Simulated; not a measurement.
# Band gap of LiMgN (Pnma) from density functionals to GW, part 2 of 2

What gap does each level of theory give for LiMgN (Pnma), and in what time?

Density functionals, hybrids and G0W0, plane waves, PAW. Known limits of the many-body steps: finite bands, screening cutoff and k mesh; no spin-orbit coupling in G0W0.

So far. Step 5 (G0W0@LDA, 2×4×4 mesh, 690 empty bands, screening to 180 …): Over 14 of 18 irreducible mesh points the G0W0 gap is 3.547 eV, direct, at k = Γ. The LDA gap of this run on the mesh is 2.341 eV. The two states that bound the G0W0 gap lie that far apart at the start, so the correction of the gap is 3.547 − 2.341 = +1.206 eV. Step 6 (G0W0@HSE06, 2×4×4 mesh, 690 empty bands, screening to …): Over 13 of 18 irreducible mesh points the G0W0 gap is 4.081 eV, direct, at k = Γ.

In doubt: masses and optical values from hybrid runs of this build are listed as unsure (steps 6, 7), which bears on the screening that GW takes from such a start.

## 7. G0W0@PBE0, 2×4×4 mesh, 690 empty bands, screening to 180 eV

This step: G0W0 on PBE0, plane waves, PAW.

input.yaml

```yaml
crystal:
  lattice:
    - [7.1586, 0.0, 0.0]
    - [0.0, 3.50691, 0.0]
    - [0.0, 0.0, 5.01424]
  atoms:
    - { symbol: Li, position: [0.0948, 0.25, 0.5281] }
    - { symbol: Li, position: [0.4052, 0.75, 0.0281] }
    - { symbol: Li, position: [0.5948, 0.25, 0.9719] }
    - { symbol: Li, position: [0.9052, 0.75, 0.4719] }
    - { symbol: Mg, position: [0.1442, 0.25, 0.0203] }
    - { symbol: Mg, position: [0.3558, 0.75, 0.5203] }
    - { symbol: Mg, position: [0.6442, 0.25, 0.4797] }
    - { symbol: Mg, position: [0.8558, 0.75, 0.9797] }
    - { symbol: "N", position: [0.3792, 0.25, 0.269] }
    - { symbol: "N", position: [0.1208, 0.75, 0.769] }
    - { symbol: "N", position: [0.8792, 0.25, 0.231] }
    - { symbol: "N", position: [0.6208, 0.75, 0.731] }
kpoints:
  mp_grid: { grid: [2, 4, 4] }
hamiltonian:
  xc: pbe0
scf:
  occupations: { method: fixed }
gw:
  n_empty_bands: 690
  ecut_chi: 180.0
  qp_bands: [v4, c4]
  qp_kpoints: band_edges
  screening: { model: contour_deformation }
```

On the command line:

```bash
$ dft run input.yaml --threads 3 --pin off --max-ram 92160MiB --backend cuda --events-out ev --progress --plain --runs-dir out --devices 1 --max-vram 13GiB
```

Numbers of over 12 decimals in the logs are rounded to 6 here.

The log of the run:

```text
GPUs: using 1 of 1 available (devices: 1).
[...]
GPU FFT provider: cuFFT
GPU libraries: cuBLAS 13.8.2, cuFFT 12.4.0, cuSOLVER 12.3.4
Crystal: 12 atoms, lattice volume = 125.880 Å³
Basis set: ecut = 420 eV, 2469 PW (Γ)
Bands: 48, of which v1, the nominal top of the filled ones, is band 36 counted from 1 (35 counted from 0)
Symmetry: 8 space group operations
[...]
k-points: 18 of 32
[...]
0    39     12.4048    -7.5306    -4.0462   -11.6697  0.8002    12.4978    12.4977  root
     0    40     12.5496    -6.1390    -4.0340   -10.2049  0.8079    12.5815    12.5815  root
[...]
15    37     10.5007    -5.5931    -3.5938    -9.2050  0.8293    10.5188    10.5188  root
    15    38     10.5007    -5.5931    -3.5938    -9.2050  0.8293    10.5188    10.5188  root
    15    39     10.5007    -5.5931    -3.5938    -9.2050  0.8293    10.5188    10.5188  root
    15    40     10.5007    -5.5931    -3.5938    -9.2050  0.8293    10.5188    10.5188  root
[key lines of the parts left out:]
Free energy (F): -10059.588355 eV
Fermi energy:    4.818760 eV
```

Elapsed: 2.3 min, on 1 × NVIDIA H100 80GB HBM3 (shared by 6 runs) with 3 threads of AMD EPYC 7R13 (Zen 3), shared host; peak memory 3.1 GiB.

Numbers from this step:

* bands summed: 726
* RPA ε∞ on this mesh (eigenvalues): 3.559, 3.629, 3.798
* plane waves in the screening matrix: 699
* G0W0 gap over the corrected points: 4.312 eV
* k of the valence top: 0, 0, 0
* k of the conduction bottom: 0, 0, 0
* starting gap on the mesh: 4.146 eV
* Z at the valence top: 0.7854
* Z at the conduction bottom: 0.8411
* least direct G0W0 gap over the corrected points: 4.312 eV

Over 13 of 18 irreducible mesh points the G0W0 gap is 4.312 eV, direct, at k = Γ. The PBE0 gap of this run on the mesh is 4.146 eV. Other states bound it: the two that bound the G0W0 gap lie 4.160 eV apart in PBE0, so state for state the correction is 4.312 − 4.160 = +0.152 eV, while gap against gap it is 4.312 − 4.146 = +0.166 eV. G0W0@PBE0 against G0W0@HSE06 with 726 bands: 4.312 − 4.081 = +0.231 eV, with the same mesh, files and cutoffs, and both edges at the same k points. The program's warnings for this run: coarse exchange mesh.

## 8. All levels together

Each gap is the least one over the points named; times are wall times on shared hosts, not benchmarks. A G0W0 time includes the run's own self-consistent start. Runs with listed points see these and the mesh alone, so an edge that moves elsewhere is missed. Rows marked * are further runs, not shown as steps, whose inputs differ from the G0W0 step on the same start in the columns given; solver thresholds can differ too.

```csv
level,mesh,"files, cutoff","bands summed, screening",points,gap (eV),valence top,conduction bottom,least direct gap (eV),time
LDA,4×6×6,"soft_2 PAW, 420 eV",-,mesh and path,2.347,Γ,Γ,2.347,7.9 s
HSE06,2×4×4,"soft_2 PAW, 420 eV",-,mesh and listed points,3.450,Γ,Γ,3.450,29 s
PBE0,2×4×4,"soft_2 PAW, 420 eV",-,mesh and listed points,4.146,Γ,Γ,4.146,30 s
G0W0@LDA*,2×4×4,"soft_2 PAW, 420 eV","149, 54 eV",14 of 18 irreducible mesh points,3.070,Γ,Γ,3.070,18 s
G0W0@LDA*,2×4×4,"soft_2 PAW, 420 eV","356, 108 eV",14 of 18 irreducible mesh points,3.346,Γ,Γ,3.346,21 s
G0W0@LDA,2×4×4,"soft_2 PAW, 420 eV","726, 180 eV",14 of 18 irreducible mesh points,3.547,Γ,Γ,3.547,75 s
G0W0@LDA*,2×4×2,"soft_2 PAW, 420 eV","356, 108 eV",11 of 12 irreducible mesh points,3.302,Γ,Γ,3.302,14 s
G0W0@HSE06,2×4×4,"soft_2 PAW, 420 eV","726, 180 eV",13 of 18 irreducible mesh points,4.081,Γ,Γ,4.081,2.3 min
G0W0@PBE0,2×4×4,"soft_2 PAW, 420 eV","726, 180 eV",13 of 18 irreducible mesh points,4.312,Γ,Γ,4.312,2.3 min
```

## 9. What came out

```json
{"LDA, over mesh and path": "2.347 eV", "HSE06, over mesh and listed points": "3.450 eV", "PBE0, over mesh and listed points": "4.146 eV", "G0W0@LDA (726 bands, 2×4×4), over 14 of 18 irreducible mesh points": "3.547 eV", "G0W0@HSE06, over 13 of 18 irreducible mesh points": "4.081 eV", "G0W0@PBE0, over 13 of 18 irreducible mesh points": "4.312 eV", "known limits": "finite bands, screening cutoff and k mesh; no spin-orbit coupling in G0W0"}
```

The rows run from 2.347 eV (LDA) to 4.312 eV (G0W0@PBE0). They differ in mesh, bands and screening cutoff of G0W0 and the points over which the gap was sought as well as in level, so only pairs that share these are like for like. PBE0 against HSE06: 4.146 − 3.450 = +0.696 eV, with the same mesh, files and cutoff, and both edges at the same k points. G0W0@HSE06 against G0W0@LDA with 726 bands: 4.081 − 3.547 = +0.534 eV, with the same mesh, files and cutoffs, and both edges at the same k points. G0W0@PBE0 against G0W0@HSE06 with 726 bands: 4.312 − 4.081 = +0.231 eV, with the same mesh, files and cutoffs, and both edges at the same k points. G0W0@LDA (726 bands, 2×4×4) moves the gap of its own start on the mesh by 3.547 − 2.341 = +1.206 eV, between the same two levels. Both edges that LDA shows over mesh and path lie at k points where levels were corrected. Levels at other points were not corrected, so a lower G0W0 gap elsewhere in the zone is not ruled out. G0W0@HSE06 moves the gap of its own start on the mesh by 4.081 − 3.450 = +0.631 eV, with other states at the edges (they lie 3.452 eV apart at the start). Both edges that HSE06 shows over mesh and listed points lie at k points where levels were corrected. Levels at other points were not corrected, so a lower G0W0 gap elsewhere in the zone is not ruled out. G0W0@PBE0 moves the gap of its own start on the mesh by 4.312 − 4.146 = +0.166 eV, with other states at the edges (they lie 4.160 eV apart at the start). Both edges that PBE0 shows over mesh and listed points lie at k points where levels were corrected. Levels at other points were not corrected, so a lower G0W0 gap elsewhere in the zone is not ruled out. For G0W0@LDA: from 149 bands and 54 eV to 726 bands and 180 eV the gap moves by 3.547 − 3.070 = +0.477 eV (rung by rung 3.070, 3.346, 3.547 eV); bands and screening cutoff rise together, so their parts are not told apart. A line in one over the bands through the two highest rungs gives 3.547 + (3.547 − 3.346) × 356 / (726 − 356) = 3.740 eV, and through the pair below 3.346 + (3.346 − 3.070) × 149 / (356 − 149) = 3.545 eV. Carried level by level, other states would bound the gap (3.714 eV), so the limit is not known. The other G0W0 rows are shown at one basis each (726 bands), so their distance from the limit is not known here. With the 2×4×2 mesh in place of the 2×4×4 mesh and all else as in the G0W0@LDA row with 356 bands, the gap differs by 3.302 − 3.346 = −0.044 eV, and that of the start by 2.341 − 2.341 = +0.000 eV. For G0W0@PBE0: the program's warnings for this run: coarse exchange mesh. The G0W0 runs are scalar-relativistic. G0W0@LDA runs of this series with other atomic data on the same mesh, not shown as steps, give 3.640 eV (hard PAW, 870 eV, 1059 bands, screening to 234 eV); where bands and cutoffs differ too, the part of the files is not isolated.

[Paths, hosts, dates, memory and timing lines, banners, echoed tables and standing remarks are left out of the program output.]

[Logs are printed without paths, hosts, clocks, repeated set-up lines and the standing remarks that a program may print on its own settings, such as how far it seeks lower states.]

[Runs of the session that timed out or met a known fault of the program may be left out.]

[Cells called generated may have been cut or substituted from an entry of the Crystallography Open Database or the Materials Project.]

[Hosts, paths, dates, database ids (printed as entryN), source tags and the programs' standing remarks are cut or masked in the printed files.]

[Where an RPA ε∞ is given, it is that of the G0W0 mesh and is not shown converged in it. Names of k-points follow the symmetry that the program found, which can be lower than the space group named. Band edges on a path are those of the sampled points; other points can move an edge, and change direct to indirect where valleys lie close.]

[Hybrid gaps are those of their k-mesh and are not shown converged in it.]
